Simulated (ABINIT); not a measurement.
**PbSe (Clausthalite): G0W0 in ABINIT against the exchange cutoff**

Wanted: the cheapest exchange cutoff that holds the gap of PbSe (Clausthalite).

Calculated with ABINIT 10.8.3; PBE and many-body steps on it, plane waves.

## Step 1: Starting point

Symmetry: Fm-3m, No. 225, cubic system. The conventional cell has a = 6.121 Å, b = 6.121 Å, c = 6.121 Å, α = 90.00°, β = 90.00°, γ = 90.00°. Nearest to Pb lie 6 Se at 3.06 Å. Se has 6 Pb at 3.06 Å nearest. Farther neighbours and most contacts between anions are not listed.

The cell and positions come from the Crystallography Open Database and are kept as given unless a step says otherwise. Spin-orbit coupling is left out unless a step names it.

## Step 2: Screening, 4×4×4 mesh, 145 bands, screening to 195.9 eV

This step: ABINIT 10.8.3; RPA screening on PBE, plane waves, norm-conserving pseudopotentials.

The RPA dielectric matrix is built and inverted for each q.

Input file run.abi:

```
acell 3*1.0 Angstrom
rprim 
  -0.000000000000 3.060650000000 3.060650000000
  3.060650000000 0.000000000000 3.060650000000
  3.060650000000 3.060650000000 -0.000000000000
ntypat 2
znucl 82 34
natom 2
typat 1 2
xred 
  0.000000000000 0.000000000000 0.000000000000
  0.500000000000 0.500000000000 0.500000000000
pp_dirpath "pseudos"
pseudos "Pb.upf, Se.upf"
ecut 39
ngkpt 4 4 4
nshiftk 1
shiftk 0 0 0
kptopt 1
chksymbreak 0
istwfk *1
occopt 1
irdwfk 1
optdriver 3
nband 145
ecuteps 7.2
inclvkb 2
awtr 1
symchi 1
indata_prefix "in"
outdata_prefix "out"
tmpdata_prefix "tmp"
```

On the command line:

```console
$ OMP_NUM_THREADS=1 mpirun -n 8 abinit run.abi > log
```

The program printed:

```text
.Version 10.8.3 of ABINIT. v10.8.2 released Aug 2026.

 Symmetries : space group Fm -3 m (#225); Bravais cF (face-center cubic)
[... echo of the input left out ...]
== DATASET  1 ==================================================================
-   mpi_nproc: 8, omp_nthreads: 1 (-1 if OMP is not activated)

--- !DatasetInfo
iteration_state: {dtset: 1, }
dimensions: {natom: 2, nkpt: 8, mband: 145, nsppol: 1, nspinor: 1, nspden: 1, mpw: 4573, }
cutoff_energies: {ecut:  39.0, pawecutdg:  -1.0, }
electrons: {nelect:   3.00000000E+01, charge:   0.00000000E+00, occopt:   1.00000000E+00, tsmear:   1.00000000E-02, }

 SCREENING: Calculation of the susceptibility and dielectric matrices

 Based on a program developped by R.W. Godby, V. Olevano, G. Onida, and L. Reining.
 Incorporated in ABINIT by V. Olevano, G.-M. Rignanese, and M. Torrent.
.Using double precision arithmetic ; gwpc =  8

[... cell and pseudopotentials left out ...]
--------------------------------------------------------------------------------

 ==== K-mesh for the wavefunctions ====
 Number of points in the irreducible wedge :     8
[... list of points left out ...]
 Together with 48 symmetry operations and time-reversal symmetry
 yields    64 points in the full Brillouin Zone.

 ==== Q-mesh for the screening function ====
 Number of points in the irreducible wedge :     8
[... list of points left out ...]
 Together with 48 symmetry operations and time-reversal symmetry
 yields    64 points in the full Brillouin Zone.

 setmesh: FFT mesh size selected  =    36x   36x   36
          total number of points  =        46656

 vcoul_init : cutoff-mode = AUXILIARY_FUNCTION
 q-points for optical limit:   1
     1)      0.000010    0.000020    0.000030

- screening: taking advantage of time-reversal symmetry
- Maximum band index for partially occupied states nbvw = 15
- Remaining bands to be divided among processors   nbcw = 130
- Number of bands treated by each node ~16

 Number of electrons calculated from density =   30.0000; Expected =   30.0000
 average of density, n =  0.077527
 r_s =    1.4549
 omega_plasma =   26.8585 [eV]

 calculating chi0 at frequencies [eV] :
  1    0.000000E+00    0.000000E+00
  2    0.000000E+00    2.685854E+01

--------------------------------------------------------------------------------
  q-point number  1        q = ( 0.000000, 0.000000, 0.000000) [r.l.u.]
--------------------------------------------------------------------------------
[... chi0 elements left out ...]
 For q-point:  0.000010 0.000020 0.000030
  dielectric constant = 106.2329
  dielectric constant without local fields = 116.5129

  Average fulfillment of the sum rule on Im[epsilon] for q-point    1 :     86.50  [%]
[... wings left out ...]
  q-point number  2        q = ( 0.250000, 0.000000, 0.000000) [r.l.u.]
--------------------------------------------------------------------------------
[... chi0 elements left out ...]
  Average fulfillment of the sum rule on Im[epsilon] for q-point    2 :    110.20  [%]

 [... 6 further q-points ...]
```

Wall time 79 s (8 MPI ranks of Intel Xeon Platinum 8259CL at 2.50GHz (Skylake/Cascade Lake), shared host); peak memory 2.5 GiB.

This step gave:

- ε∞ with local fields, on this mesh, along the program's q direction: 106.2
- the same without local fields: 116.5
- plasma frequency: 26.86 eV
- plane waves in the screening matrix: 339

Local fields lower ε∞ by 9 %. The value itself is an artefact of the mesh, where one narrow direct gap carries too much weight.

## Step 3: 3.9 Ha

This step: G0W0 on PBE, plane waves, norm-conserving pseudopotentials.

Edit run.abi of step 2 so:

```diff
@@ -23,8 +23,17 @@
 irdwfk 1
-optdriver 3
+optdriver 4
 nband 145
+gwcalctyp 0
+ecutsigx 3.9
+symsigma 1
+nkptgw 2
+kptgw 
+  0.5000000000 0.0000000000 0.0000000000
+  0.0000000000 0.0000000000 0.0000000000
+bdgw 
+  13 18
+  13 18
 ecuteps 7.2
-inclvkb 2
-awtr 1
-symchi 1
+irdscr 1
+ppmodel 1
 indata_prefix "in"
```

The program printed:

```text
.Version 10.8.3 of ABINIT. v10.8.2 released Aug 2026.

 Symmetries : space group Fm -3 m (#225); Bravais cF (face-center cubic)
[... echo of the input left out ...]
== DATASET  1 ==================================================================
-   mpi_nproc: 8, omp_nthreads: 1 (-1 if OMP is not activated)

--- !DatasetInfo
iteration_state: {dtset: 1, }
dimensions: {natom: 2, nkpt: 8, mband: 145, nsppol: 1, nspinor: 1, nspden: 1, mpw: 4573, }
cutoff_energies: {ecut:  39.0, pawecutdg:  -1.0, }
electrons: {nelect:   3.00000000E+01, charge:   0.00000000E+00, occopt:   1.00000000E+00, tsmear:   1.00000000E-02, }

 SIGMA: Calculation of the GW corrections

 Based on a program developped by R.W. Godby, V. Olevano, G. Onida, and L. Reining.
 Incorporated in ABINIT by V. Olevano, G.-M. Rignanese, and M. Torrent.
.Using double precision arithmetic ; gwpc =  8

[... cell and pseudopotentials left out ...]
--------------------------------------------------------------------------------

 ==== K-mesh for the wavefunctions ====
 Number of points in the irreducible wedge :     8
[... list of points left out ...]
 Together with 48 symmetry operations and time-reversal symmetry
 yields    64 points in the full Brillouin Zone.

 ==== Q-mesh for screening function ====
 Number of points in the irreducible wedge :     8
[... list of points left out ...]
 Together with 48 symmetry operations and time-reversal symmetry
 yields    64 points in the full Brillouin Zone.

 vcoul_init : cutoff-mode = AUXILIARY_FUNCTION
 q-points for optical limit:   1
     1)      0.000010    0.000020    0.000030
 setmesh: FFT mesh size selected  =    30x   30x   30
          total number of points  =        27000

 Number of electrons calculated from density =   30.0000; Expected =   30.0000
 average of density, n =  0.077527
 r_s =    1.4549
 omega_plasma =   26.8585 [eV]

 === KS Band Gaps ===
  >>>> For spin  1
   Minimum direct gap =   0.2973 [eV], located at k-point      :   0.5000  0.0000  0.0000
   Fundamental gap    =   0.2973 [eV], Top of valence bands at :   0.5000  0.0000  0.0000
                                       Bottom of conduction at :   0.5000  0.0000  0.0000
 SIGMA fundamental parameters:
 PLASMON POLE MODEL  1
 number of plane-waves for SigmaX                  137
 number of plane-waves for SigmaC and W            137
 number of plane-waves for wavefunctions          4573
 number of bands                                   145
 number of independent spin polarizations            1
 number of spinorial components                      1
 number of k-points in IBZ                           8
 number of q-points in IBZ                           8
 number of symmetry operations                      48
 number of k-points in BZ                           64
 number of q-points in BZ                           64
 number of frequencies for dSigma/dE                 9
 frequency step for dSigma/dE [eV]                0.25
 number of omega for Sigma on real axis              0
 max omega for Sigma on real axis  [eV]           0.00
 zcut for avoiding poles [eV]                     0.10

 EPSILON^-1 parameters (SCR file):
 dimension of the eps^-1 matrix on file            339
 dimension of the eps^-1 matrix used               137
 number of plane-waves for wavefunctions          4573
 number of bands                                   145
 number of q-points in IBZ                           8
 number of frequencies                               2
 number of real frequencies                          1
 number of imag frequencies                          1

 matrix elements of self-energy operator (all in [eV])

 Perturbative Calculation

--- !SelfEnergy_ee
iteration_state: {dtset: 1, }
kpoint     : [   0.500,    0.000,    0.000, ]
spin       : 1
KS_gap     :    0.297
QP_gap     :    0.378
Delta_QP_KS:    0.081
data: !SigmaeeData |
     Band     E0 <VxcDFT>   SigX SigC(E0)      Z dSigC/dE  Sig(E)    E-E0       E
       13   2.816 -13.265 -15.664   2.141   0.781  -0.281 -13.466  -0.201   2.614
       14   2.816 -13.265 -15.664   2.141   0.781  -0.281 -13.466  -0.201   2.614
       15   4.283 -13.743 -14.844   1.012   0.792  -0.262 -13.814  -0.070   4.213
       16   4.580  -9.980  -6.842  -3.126   0.807  -0.240  -9.970   0.010   4.591
       17   5.984 -10.238  -7.265  -3.228   0.805  -0.243 -10.443  -0.205   5.780
       18   5.984 -10.238  -7.265  -3.228   0.805  -0.243 -10.443  -0.205   5.780

--- !SelfEnergy_ee
iteration_state: {dtset: 1, }
kpoint     : [   0.000,    0.000,    0.000, ]
spin       : 1
KS_gap     :    6.584
QP_gap     :    6.901
Delta_QP_KS:    0.317
data: !SigmaeeData |
     Band     E0 <VxcDFT>   SigX SigC(E0)      Z dSigC/dE  Sig(E)    E-E0       E
[...]
16   8.998 -11.271  -7.260  -4.157   0.786  -0.272 -11.386  -0.115   8.883
       17   8.998 -11.271  -7.260  -4.157   0.786  -0.272 -11.386  -0.115   8.883
       18   8.998 -11.271  -7.260  -4.157   0.786  -0.272 -11.386  -0.115   8.883

== END DATASET(S) ==============================================================
================================================================================

 -outvars: echo values of variables after computation  --------
           etotal      0.0000000000E+00
            nband         145
             nkpt           8
          spgroup         225
 [... the other variables as echoed above ...]

 Calculation completed.
```

Wall time 7.5 s (8 MPI ranks); peak memory 1.4 GiB.

Numbers from this step:

| Property | Result |
| --- | --- |
| G0W0 gap on the points computed | 0.3780 eV |
| starting gap on the mesh | 0.2973 eV |
| k of the valence top | 0.5, 0, 0 |
| k of the conduction bottom | 0.5, 0, 0 |
| Z at the valence top | 0.792 |
| Z at the conduction bottom | 0.807 |
| least direct G0W0 gap on the computed points | 0.3780 eV |

## Step 4: 7.8 Ha

Edit run.abi of step 3 so:

```diff
@@ -26,3 +26,3 @@
 gwcalctyp 0
-ecutsigx 3.9
+ecutsigx 7.8
 symsigma 1
```

The program printed:

```text
.Version 10.8.3 of ABINIT. v10.8.2 released Aug 2026.

 Symmetries : space group Fm -3 m (#225); Bravais cF (face-center cubic)
[... echo of the input left out ...]
== DATASET  1 ==================================================================
-   mpi_nproc: 8, omp_nthreads: 1 (-1 if OMP is not activated)

--- !DatasetInfo
iteration_state: {dtset: 1, }
dimensions: {natom: 2, nkpt: 8, mband: 145, nsppol: 1, nspinor: 1, nspden: 1, mpw: 4573, }
cutoff_energies: {ecut:  39.0, pawecutdg:  -1.0, }
electrons: {nelect:   3.00000000E+01, charge:   0.00000000E+00, occopt:   1.00000000E+00, tsmear:   1.00000000E-02, }

 SIGMA: Calculation of the GW corrections

 Based on a program developped by R.W. Godby, V. Olevano, G. Onida, and L. Reining.
 Incorporated in ABINIT by V. Olevano, G.-M. Rignanese, and M. Torrent.
.Using double precision arithmetic ; gwpc =  8

[... cell and pseudopotentials left out ...]
--------------------------------------------------------------------------------

 ==== K-mesh for the wavefunctions ====
 Number of points in the irreducible wedge :     8
[... list of points left out ...]
 Together with 48 symmetry operations and time-reversal symmetry
 yields    64 points in the full Brillouin Zone.

 ==== Q-mesh for screening function ====
 Number of points in the irreducible wedge :     8
[... list of points left out ...]
 Together with 48 symmetry operations and time-reversal symmetry
 yields    64 points in the full Brillouin Zone.

 vcoul_init : cutoff-mode = AUXILIARY_FUNCTION
 q-points for optical limit:   1
     1)      0.000010    0.000020    0.000030
 setmesh: FFT mesh size selected  =    36x   36x   36
          total number of points  =        46656

 Number of electrons calculated from density =   30.0000; Expected =   30.0000
[...]
number of omega for Sigma on real axis              0
 max omega for Sigma on real axis  [eV]           0.00
 zcut for avoiding poles [eV]                     0.10

 EPSILON^-1 parameters (SCR file):
 dimension of the eps^-1 matrix on file            339
 dimension of the eps^-1 matrix used               339
 number of plane-waves for wavefunctions          4573
 number of bands                                   145
 number of q-points in IBZ                           8
 number of frequencies                               2
 number of real frequencies                          1
 number of imag frequencies                          1

 matrix elements of self-energy operator (all in [eV])

 Perturbative Calculation

--- !SelfEnergy_ee
iteration_state: {dtset: 1, }
kpoint     : [   0.500,    0.000,    0.000, ]
spin       : 1
KS_gap     :    0.297
QP_gap     :    0.639
Delta_QP_KS:    0.341
data: !SigmaeeData |
     Band     E0 <VxcDFT>   SigX SigC(E0)      Z dSigC/dE  Sig(E)    E-E0       E
       13   2.816 -13.265 -16.232   2.101   0.780  -0.283 -13.940  -0.675   2.140
       14   2.816 -13.265 -16.232   2.101   0.780  -0.283 -13.940  -0.675   2.140
       15   4.283 -13.743 -15.535   0.950   0.791  -0.264 -14.409  -0.666   3.617
[...]
--- !SelfEnergy_ee
iteration_state: {dtset: 1, }
kpoint     : [   0.000,    0.000,    0.000, ]
spin       : 1
KS_gap     :    6.584
QP_gap     :    7.045
Delta_QP_KS:    0.462
data: !SigmaeeData |
     Band     E0 <VxcDFT>   SigX SigC(E0)      Z dSigC/dE  Sig(E)    E-E0       E
[...]
17   8.998 -11.271  -7.577  -4.176   0.785  -0.273 -11.649  -0.378   8.620
       18   8.998 -11.271  -7.577  -4.176   0.785  -0.273 -11.649  -0.378   8.620

== END DATASET(S) ==============================================================
================================================================================

 -outvars: echo values of variables after computation  --------
           etotal      0.0000000000E+00
            nband         145
             nkpt           8
          spgroup         225
 [... the other variables as echoed above ...]

 Calculation completed.
```

Elapsed: 20 s, on 8 MPI ranks; peak memory 2.3 GiB.

This step gave:

```yaml
g0w0_gap_on_the_points_computed: 0.6390 eV
starting_gap_on_the_mesh: 0.2973 eV
k_of_the_valence_top: 0.5, 0, 0
k_of_the_conduction_bottom: 0.5, 0, 0
z_at_the_valence_top: 0.791
z_at_the_conduction_bottom: 0.806
least_direct_g0w0_gap_on_the_computed_points: 0.6390 eV
```

## Step 5: 15.6 Ha

The self-energy is evaluated for the states that the input lists, and the levels follow from it, in one-shot runs by the linearised quasiparticle equation.

Edit run.abi of step 4 so:

```diff
@@ -26,3 +26,3 @@
 gwcalctyp 0
-ecutsigx 7.8
+ecutsigx 15.6
 symsigma 1
```

The program printed:

```text
.Version 10.8.3 of ABINIT. v10.8.2 released Aug 2026.

 Symmetries : space group Fm -3 m (#225); Bravais cF (face-center cubic)
[... echo of the input left out ...]
== DATASET  1 ==================================================================
-   mpi_nproc: 8, omp_nthreads: 1 (-1 if OMP is not activated)

--- !DatasetInfo
iteration_state: {dtset: 1, }
dimensions: {natom: 2, nkpt: 8, mband: 145, nsppol: 1, nspinor: 1, nspden: 1, mpw: 4573, }
cutoff_energies: {ecut:  39.0, pawecutdg:  -1.0, }
[...]
Band     E0 <VxcDFT>   SigX SigC(E0)      Z dSigC/dE  Sig(E)    E-E0       E
[...]
17   8.998 -11.271  -7.651  -4.176   0.785  -0.273 -11.707  -0.436   8.562
       18   8.998 -11.271  -7.651  -4.176   0.785  -0.273 -11.707  -0.436   8.562

== END DATASET(S) ==============================================================
================================================================================

 -outvars: echo values of variables after computation  --------
           etotal      0.0000000000E+00
            nband         145
             nkpt           8
          spgroup         225
 [... the other variables as echoed above ...]

 Calculation completed.
```

It took 21 s on 8 MPI ranks; peak memory 2.3 GiB; 2.7 min of CPU time.

This step gave:

| Property | Result |
| --- | --- |
| G0W0 gap on the points computed | 0.6990 eV |
| starting gap on the mesh | 0.2973 eV |
| k of the valence top | 0.5, 0, 0 |
| k of the conduction bottom | 0.5, 0, 0 |
| least direct G0W0 gap on the computed points | 0.6990 eV |

The gap on the mesh goes from 0.30 eV to 0.70 eV, a correction of +0.40 eV.

(Part 1 of 2 ends here.)

[Paths, hosts, dates, memory and timing lines, banners, echoed tables and standing remarks are left out of the program output.]

[Logs are printed without paths, hosts, clocks, repeated set-up lines and the standing remarks that a program may print on its own settings, such as how far it seeks lower states.]

[Runs of the session that timed out or met a known fault of the program may be left out.]

[Hosts, paths, dates, database ids (printed as entryN), source tags and the programs' standing remarks are cut or masked in the printed files.]

[G0W0 gaps are taken among the corrected bands and points alone; a level outside them can change the order at an edge.]

[Where the unnamed code stands beside ABINIT at settings called matched, ABINIT's density can come from a denser mesh and the files from another edition; pairs whose starting gaps differed by over 0.03 eV were left out, so agreement reads better than it is.]
